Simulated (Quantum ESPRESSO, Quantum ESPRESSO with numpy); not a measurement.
# GaN under biaxial strain, [111] free, part 3 of 3

How do the gap, the valleys and the masses of GaN change in a film strained to its substrate, grown along [111]? The cell was relaxed beforehand at this level; its volume lies 2.9 % over that of the starting entry.

Quantum ESPRESSO 7.5; DFT PBE, scalar-relativistic, plane waves, PseudoDojo norm-conserving pseudopotentials, table sr-pbe-0.4.1-standard.

So far, gap (eV): step 4 (band edges, strain +0 %) 1.57; step 8 (strain 0.005) 1.49; step 10 (strain -0.01) 1.64; step 12 (strain 0.01) 1.41; step 14 (strain -0.015) 1.67.

## Step 16: Band edges, strain +1.5 %

bands.in reads:

```
&control
  verbosity = 'high'
   calculation = 'bands'
   prefix = 'x'
   outdir = './tmp'
   pseudo_dir = './pseudo'
/
&system
  nbnd = 17
   ibrav = 0
   nat = 2
   ntyp = 2
   ecutwfc = 84.0
   occupations = 'smearing'
   smearing = 'gaussian'
   degauss = 0.001
/
&electrons
  diago_full_acc = .true.
  diago_thr_init = 1.0d-9
   conv_thr = 1.0d-10
   mixing_beta = 0.7
   electron_maxstep = 100
/
ATOMIC_SPECIES
 Ga     69.7230  Ga.upf
 N      14.0070  N.upf
CELL_PARAMETERS angstrom
    -0.031992230    2.276864283    2.276864283
     2.276864283   -0.031992230    2.276864283
     2.276864283    2.276864283   -0.031992230
ATOMIC_POSITIONS crystal
 Ga    -0.000909514  -0.000909514  -0.000909514
 N      0.250909514   0.250909514   0.250909514
K_POINTS crystal
 106
   0.000000000  0.000000000  0.000000000 1
  -0.000040734  0.002898994  0.002898994 1
   0.002898994 -0.000040734  0.002898994 1
   0.002898994  0.002898994 -0.000040734 1
   0.002021095  0.002021095  0.004099796 1
  -0.002078701  0.002078701  0.000000000 1
   0.002021095  0.004099796  0.002021095 1
  -0.002078701  0.000000000  0.002078701 1
      [... 98 more points cut here ...]
```

Launch:

```console
$ OMP_NUM_THREADS=1 mpirun -n 4 pw.x -nk 4 -in bands.in > bands.out
```

Log:

```text
[banner, memory and clock lines left out]
Program PWSCF v.7.5

     Atomic positions and unit cell read from directory:
     ./tmp/x.save/

     Message from routine setup:
     using ibrav=0 with symmetry is DISCOURAGED, use correct ibrav instead

     G-vector sticks info

     bravais-lattice index     =            0
     lattice parameter (alat)  =       6.0852  a.u.
     unit-cell volume          =     162.6656 (a.u.)^3
     number of atoms/cell      =            2
     number of atomic types    =            2
     number of electrons       =        18.00
[...]
k = 0.0041-0.0000-0.0000 (  2097 PWs)   bands (ev):

    -5.7029  -3.7467  -3.7467  -3.7427  -3.4866  -3.4866   9.7395   9.7405
[...]
28.4071

          k =-0.0000 0.0041-0.0000 (  2097 PWs)   bands (ev):

[...]
28.4071

          k =-0.0000-0.0000 0.0041 (  2097 PWs)   bands (ev):

[...]
28.4071

     [... levels at further points cut ...]
          k = 0.0089-0.0089-0.0089 (  2097 PWs)   bands (ev):

    -5.7014  -3.7465  -3.7461  -3.7425  -3.4867  -3.4867   9.7139   9.7391
     9.8520  11.2156  19.6482  19.6588  20.1159  26.6943  28.0926  28.1306
    28.3446

     XML data file, pseudopotentials, collected wavefunctions
```

The job ended after 8.3 s (4 MPI ranks of Arm Neoverse V2, shared host; peak memory 0.19 GiB).

Principal masses from central differences at 0.008 and 0.03 1/Å; none where several bands meet, where no mass tensor could be fitted or where the gap at the point is too small for a parabola; 0.04 and 0.08 1/Å away from Γ, extrapolated to zero step, since the plane-wave count jumps with k. Band extrema:

```csv
band,point,k1,k2,k3,valleys in the zone,degeneracy,E - E_VBM (eV),direct gap there (eV),m1 (m_e),m2 (m_e),m3 (m_e),DOS mass of one valley (m_e),conductivity mass (m_e),non-parabolicity (1/eV)
conduction,Γ,0,0,0,1,1,1.333,1.333,0.129,0.129,0.134,0.131,0.131,-
valence,Γ,0,0,0,1,1,0,1.333,0.118,2.21,2.21,0.834,0.321,6
```

The gap is 1.333 eV, -241 meV against the first member of the series.

## Step 17: Cell, strain -2 %

The cell differs from the one that the last finished run ended in (α 60.9 → 58.7°, β 60.9 → 58.7°, γ 60.9 → 58.7°; other edges change by under 0.2 %).

relax.in reads:

```
&control
   calculation = 'relax'
   prefix = 'x'
   outdir = './tmp'
   pseudo_dir = './pseudo'
   tprnfor = .true.
   tstress = .true.
   forc_conv_thr = 1.5d-04
   etot_conv_thr = 1.0d-06
   nstep = 40
/
&system
   ibrav = 0
   nat = 2
   ntyp = 2
   ecutwfc = 84.0
   occupations = 'smearing'
   smearing = 'gaussian'
   degauss = 0.001
/
&electrons
   conv_thr = 1.0d-10
   mixing_beta = 0.7
   electron_maxstep = 100
/
&ions
/
ATOMIC_SPECIES
 Ga     69.7230  Ga.upf
 N      14.0070  N.upf
CELL_PARAMETERS angstrom
     0.043540665    2.272781435    2.272781435
     2.272781435    0.043540665    2.272781435
     2.272781435    2.272781435    0.043540665
ATOMIC_POSITIONS crystal
 Ga     0.000000000   0.000000000   0.000000000
 N      0.250000000   0.250000000   0.250000000
K_POINTS automatic
 8 8 8 0 0 0
```

Launch:

```console
$ OMP_NUM_THREADS=1 mpirun -n 4 pw.x -nk 4 -in relax.in > relax.out
```

Log:

```text
[banner, memory and clock lines left out]
Program PWSCF v.7.5

     Message from routine setup:
     using ibrav=0 with symmetry is DISCOURAGED, use correct ibrav instead

     G-vector sticks info

     bravais-lattice index     =            0
     lattice parameter (alat)  =       6.0745  a.u.
     unit-cell volume          =     153.8999 (a.u.)^3
     number of atoms/cell      =            2
     number of atomic types    =            2
[...]
bfgs converged in   4 scf cycles and   3 bfgs steps
     (criteria: energy <  1.0E-06 Ry, force <  1.5E-04 Ry/Bohr)

     End of BFGS Geometry Optimization

     Final energy             =    -173.7586936322 Ry

     File ./tmp/x.bfgs deleted, as requested
Begin final coordinates

ATOMIC_POSITIONS (crystal)
Ga               0.0014371319        0.0014371319        0.0014371319
N                0.2485628681        0.2485628681        0.2485628681
End final coordinates

     XML data file, charge density, pseudopotentials, collected wavefunctions
[key lines of the parts left out:]
!    total energy              =    -173.75869363 Ry
the Fermi energy is    11.5436 ev
convergence has been achieved in   5 iterations
```

The job ended after 19 s (4 MPI ranks; peak memory 0.19 GiB).

With a free strain of +0.87 %, built into this cell, the stress on the free axis is gone.

## Step 18: Band edges, strain -2 %

bands.in reads:

```
&control
  verbosity = 'high'
   calculation = 'bands'
   prefix = 'x'
   outdir = './tmp'
   pseudo_dir = './pseudo'
/
&system
  nbnd = 17
   ibrav = 0
   nat = 2
   ntyp = 2
   ecutwfc = 84.0
   occupations = 'smearing'
   smearing = 'gaussian'
   degauss = 0.001
/
&electrons
  diago_full_acc = .true.
  diago_thr_init = 1.0d-9
   conv_thr = 1.0d-10
   mixing_beta = 0.7
   electron_maxstep = 100
/
ATOMIC_SPECIES
 Ga     69.7230  Ga.upf
 N      14.0070  N.upf
CELL_PARAMETERS angstrom
     0.043540665    2.272781435    2.272781435
     2.272781435    0.043540665    2.272781435
     2.272781435    2.272781435    0.043540665
ATOMIC_POSITIONS crystal
 Ga     0.001437132   0.001437132   0.001437132
 N      0.248562868   0.248562868   0.248562868
K_POINTS crystal
 106
   0.000000000  0.000000000  0.000000000 1
   0.000055438  0.002893795  0.002893795 1
   0.002893795  0.000055438  0.002893795 1
   0.002893795  0.002893795  0.000055438 1
   0.002085423  0.002085423  0.004092444 1
  -0.002007022  0.002007022  0.000000000 1
   0.002085423  0.004092444  0.002085423 1
  -0.002007022  0.000000000  0.002007022 1
      [... 98 more points cut here ...]
```

Launch:

```console
$ OMP_NUM_THREADS=1 mpirun -n 4 pw.x -nk 4 -in bands.in > bands.out
```

Log:

```text
[banner, memory and clock lines left out]
Program PWSCF v.7.5

     Atomic positions and unit cell read from directory:
     ./tmp/x.save/

     Message from routine setup:
     using ibrav=0 with symmetry is DISCOURAGED, use correct ibrav instead

     G-vector sticks info

     bravais-lattice index     =            0
     lattice parameter (alat)  =       6.0745  a.u.
     unit-cell volume          =     153.8999 (a.u.)^3
     number of atoms/cell      =            2
     number of atomic types    =            2
     number of electrons       =        18.00
[...]
k = 0.0041 0.0000 0.0000 (  2001 PWs)   bands (ev):

    -5.2865  -2.9298  -2.9206  -2.9206  -2.6140  -2.6140  10.5155  10.7149
[...]
29.6213

          k = 0.0000 0.0041 0.0000 (  2001 PWs)   bands (ev):

[...]
29.6213

          k = 0.0000 0.0000 0.0041 (  2001 PWs)   bands (ev):

[...]
29.6213

     [... levels at further points cut ...]
          k = 0.0089-0.0089-0.0089 (  1994 PWs)   bands (ev):

    -5.2849  -2.9295  -2.9204  -2.9201  -2.6140  -2.6140  10.5116  10.6940
    10.7142  12.4284  20.6293  21.2394  21.2510  28.2703  29.3361  29.5549
    29.6019

     XML data file, pseudopotentials, collected wavefunctions
```

Wall time 8.1 s (4 MPI ranks); peak memory 0.19 GiB; 32 s of CPU time.

Principal masses from central differences at 0.008 and 0.03 1/Å; none where several bands meet, where no mass tensor could be fitted or where the gap at the point is too small for a parabola; 0.04 and 0.08 1/Å away from Γ, extrapolated to zero step, since the plane-wave count jumps with k. Band extrema:

```csv
band,point,k1,k2,k3,valleys in the zone,degeneracy,E - E_VBM (eV),direct gap there (eV),m1 (m_e),m2 (m_e),m3 (m_e),DOS mass of one valley (m_e),conductivity mass (m_e),non-parabolicity (1/eV)
conduction,Γ,0,0,0,1,1,1.692,1.692,0.15,0.163,0.163,0.158,0.158,-
valence,Γ,0,0,0,1,2,0,1.692,-,-,-,-,-,-
```

The gap is 1.692 eV, +117 meV against the first member of the series.

## Step 19: Cell, strain +2 %

The cell differs from the one that the last finished run ended in (a 3.214 → 3.221 Å, b 3.214 → 3.221 Å, c 3.214 → 3.221 Å, α 58.7 → 61.2°, β 58.7 → 61.2°, γ 58.7 → 61.2°).

Edit relax.in of step 17 so:

```diff
@@ -31,5 +31,5 @@
 CELL_PARAMETERS angstrom
-     0.043540665    2.272781435    2.272781435
-     2.272781435    0.043540665    2.272781435
-     2.272781435    2.272781435    0.043540665
+    -0.042492890    2.277737299    2.277737299
+     2.277737299   -0.042492890    2.277737299
+     2.277737299    2.277737299   -0.042492890
 ATOMIC_POSITIONS crystal
```

Launch:

```console
$ OMP_NUM_THREADS=1 mpirun -n 4 pw.x -nk 4 -in relax.in > relax.out
```

Log:

```text
[banner, memory and clock lines left out]
Program PWSCF v.7.5

     Message from routine setup:
     using ibrav=0 with symmetry is DISCOURAGED, use correct ibrav instead

     G-vector sticks info

     bravais-lattice index     =            0
     lattice parameter (alat)  =       6.0877  a.u.
     unit-cell volume          =     163.9541 (a.u.)^3
     number of atoms/cell      =            2
     number of atomic types    =            2
[...]
bfgs converged in   4 scf cycles and   3 bfgs steps
     (criteria: energy <  1.0E-06 Ry, force <  1.5E-04 Ry/Bohr)

     End of BFGS Geometry Optimization

     Final energy             =    -173.7588714737 Ry

     File ./tmp/x.bfgs deleted, as requested
Begin final coordinates

ATOMIC_POSITIONS (crystal)
Ga              -0.0011794297       -0.0011794297       -0.0011794297
N                0.2511794297        0.2511794297        0.2511794297
End final coordinates

     XML data file, charge density, pseudopotentials, collected wavefunctions
[key lines of the parts left out:]
!    total energy              =    -173.75887147 Ry
the Fermi energy is    10.3794 ev
convergence has been achieved in   5 iterations
```

The job ended after 20 s (4 MPI ranks; peak memory 0.19 GiB; 81 s of CPU time).

With a free strain of -0.80 %, built into this cell, the stress on the free axis is gone.

## Step 20: Band edges, strain +2 %

bands.in reads:

```
&control
  verbosity = 'high'
   calculation = 'bands'
   prefix = 'x'
   outdir = './tmp'
   pseudo_dir = './pseudo'
/
&system
  nbnd = 17
   ibrav = 0
   nat = 2
   ntyp = 2
   ecutwfc = 84.0
   occupations = 'smearing'
   smearing = 'gaussian'
   degauss = 0.001
/
&electrons
  diago_full_acc = .true.
  diago_thr_init = 1.0d-9
   conv_thr = 1.0d-10
   mixing_beta = 0.7
   electron_maxstep = 100
/
ATOMIC_SPECIES
 Ga     69.7230  Ga.upf
 N      14.0070  N.upf
CELL_PARAMETERS angstrom
    -0.042492890    2.277737299    2.277737299
     2.277737299   -0.042492890    2.277737299
     2.277737299    2.277737299   -0.042492890
ATOMIC_POSITIONS crystal
 Ga    -0.001179430  -0.001179430  -0.001179430
 N      0.251179430   0.251179430   0.251179430
K_POINTS crystal
 106
   0.000000000  0.000000000  0.000000000 1
  -0.000054104  0.002900105  0.002900105 1
   0.002900105 -0.000054104  0.002900105 1
   0.002900105  0.002900105 -0.000054104 1
   0.002012427  0.002012427  0.004101368 1
  -0.002088941  0.002088941  0.000000000 1
   0.002012427  0.004101368  0.002012427 1
  -0.002088941  0.000000000  0.002088941 1
      [... 98 more points cut here ...]
```

Launch:

```console
$ OMP_NUM_THREADS=1 mpirun -n 4 pw.x -nk 4 -in bands.in > bands.out
```

Log:

```text
[banner, memory and clock lines left out]
Program PWSCF v.7.5

     Atomic positions and unit cell read from directory:
     ./tmp/x.save/

     Message from routine setup:
     using ibrav=0 with symmetry is DISCOURAGED, use correct ibrav instead

     G-vector sticks info

     bravais-lattice index     =            0
     lattice parameter (alat)  =       6.0877  a.u.
     unit-cell volume          =     163.9541 (a.u.)^3
     number of atoms/cell      =            2
     number of atomic types    =            2
     number of electrons       =        18.00
[...]
k = 0.0041-0.0000-0.0000 (  2109 PWs)   bands (ev):

    -5.7606  -3.8630  -3.8630  -3.8581  -3.6093  -3.6093   9.6092   9.6103
[...]
28.2982

          k =-0.0000 0.0041-0.0000 (  2109 PWs)   bands (ev):

[...]
28.2982

          k =-0.0000-0.0000 0.0041 (  2109 PWs)   bands (ev):

[...]
28.2982

     [... levels at further points cut ...]
          k = 0.0089-0.0089-0.0089 (  2111 PWs)   bands (ev):

    -5.7592  -3.8628  -3.8624  -3.8578  -3.6093  -3.6093   9.5829   9.6089
     9.7538  11.0386  19.4333  19.4437  20.0506  26.4609  27.8899  27.9272
    28.2309

     XML data file, pseudopotentials, collected wavefunctions
```

It took 8.9 s on 4 MPI ranks; peak memory 0.19 GiB.

Principal masses from central differences at 0.008 and 0.03 1/Å; none where several bands meet, where no mass tensor could be fitted or where the gap at the point is too small for a parabola; 0.04 and 0.08 1/Å away from Γ, extrapolated to zero step, since the plane-wave count jumps with k. Band extrema:

```csv
band,point,k1,k2,k3,valleys in the zone,degeneracy,E - E_VBM (eV),direct gap there (eV),m1 (m_e),m2 (m_e),m3 (m_e),DOS mass of one valley (m_e),conductivity mass (m_e),non-parabolicity (1/eV)
conduction,Γ,0,0,0,1,1,1.254,1.254,0.125,0.125,0.13,0.126,0.126,-
valence,Γ,0,0,0,1,1,0,1.254,0.116,2.12,2.12,0.805,0.313,5.1
```

The gap is 1.254 eV, -321 meV against the first member of the series.

## Step 21: The series

This step: DFT PBE, scalar-relativistic, plane waves, PseudoDojo norm-conserving pseudopotentials, table sr-pbe-0.4.1-standard (Quantum ESPRESSO with numpy post-processing).

In-plane strain imposed, axis 111 free. Series, by row:

```csv
imposed strain,strain of the first free axis,strain of the second free axis,pressure (GPa),volume (Å³/atom),gap (eV),VBM,CBM,electron conductivity mass (m_e),hole conductivity mass (m_e),next valence level below the top (eV)
-0.02,0.00871,-,5.89,11.4,1.692,Γ,Γ,0.158,1.05,-
-0.015,0.00649,-,4.34,11.49,1.669,Γ,Γ,0.155,1.09,-
-0.01,0.00429,-,2.84,11.59,1.641,Γ,Γ,0.152,1.11,0.093
-0.005,0.00215,-,1.4,11.68,1.61,Γ,Γ,0.148,1.14,0.045
0,0,-,0.01,11.77,1.575,Γ,Γ,0.144,1,-
0.005,-0.00203,-,-1.33,11.86,1.494,Γ,Γ,0.14,-,0.0413
0.01,-0.00408,-,-2.61,11.96,1.414,Γ,Γ,0.135,0.33,0.0799
0.015,-0.0061,-,-3.84,12.05,1.333,Γ,Γ,0.131,0.321,0.1154
0.02,-0.00802,-,-5.02,12.15,1.254,Γ,Γ,0.126,0.313,-
```

## Step 22: Summary of results

| Property | Result |
| --- | --- |
| strain -2 % | gap 1.692 eV, electron conductivity mass 0.158 mₑ |
| strain -1.5 % | gap 1.669 eV, electron conductivity mass 0.155 mₑ |
| strain -1 % | gap 1.641 eV, electron conductivity mass 0.152 mₑ |
| strain -0.5 % | gap 1.610 eV, electron conductivity mass 0.148 mₑ |
| strain +0 % | gap 1.575 eV, electron conductivity mass 0.144 mₑ |
| strain +0.5 % | gap 1.494 eV, electron conductivity mass 0.14 mₑ |
| strain +1 % | gap 1.414 eV, electron conductivity mass 0.135 mₑ |
| strain +1.5 % | gap 1.333 eV, electron conductivity mass 0.131 mₑ |
| strain +2 % | gap 1.254 eV, electron conductivity mass 0.126 mₑ |

**Reading.** Under compression the gap changes by +58 meV for each per cent of compression (line through 5 points, worst residual 4 meV). Under tension the gap changes by -161 meV for each per cent of tension (line through 5 points, worst residual 0 meV). At small strain the free axis responds with -0.42 times the imposed strain. The strain splits the valence top: the next level lies 93 meV below it at -1 % and 80 meV below it at +1 %. Without spin–orbit coupling, spacings that are not well above its splitting, and the hole masses, are not those of the real crystal. The structure type is kept, and no dislocations or phase changes relieve the strain. Valleys keep the names that they have in the unstrained crystal. Masses in the series are curvatures where the edge is a single band and thermal averages where it is degenerate or crowded, so they are not all alike in kind. Semilocal functionals usually give gaps that are too small, and light masses that are too light along with them. Spin–orbit coupling is left out, which can shift and split bands of the heavier elements.

[Launcher and loader lines and one remark on files are left out of these logs.]

[Logs are printed without paths, hosts, clocks, repeated set-up lines and the standing remarks that a program may print on its own settings, such as how far it seeks lower states.]

[Hosts, paths, dates, database ids (printed as entryN), source tags and the programs' standing remarks are cut or masked in the printed files.]
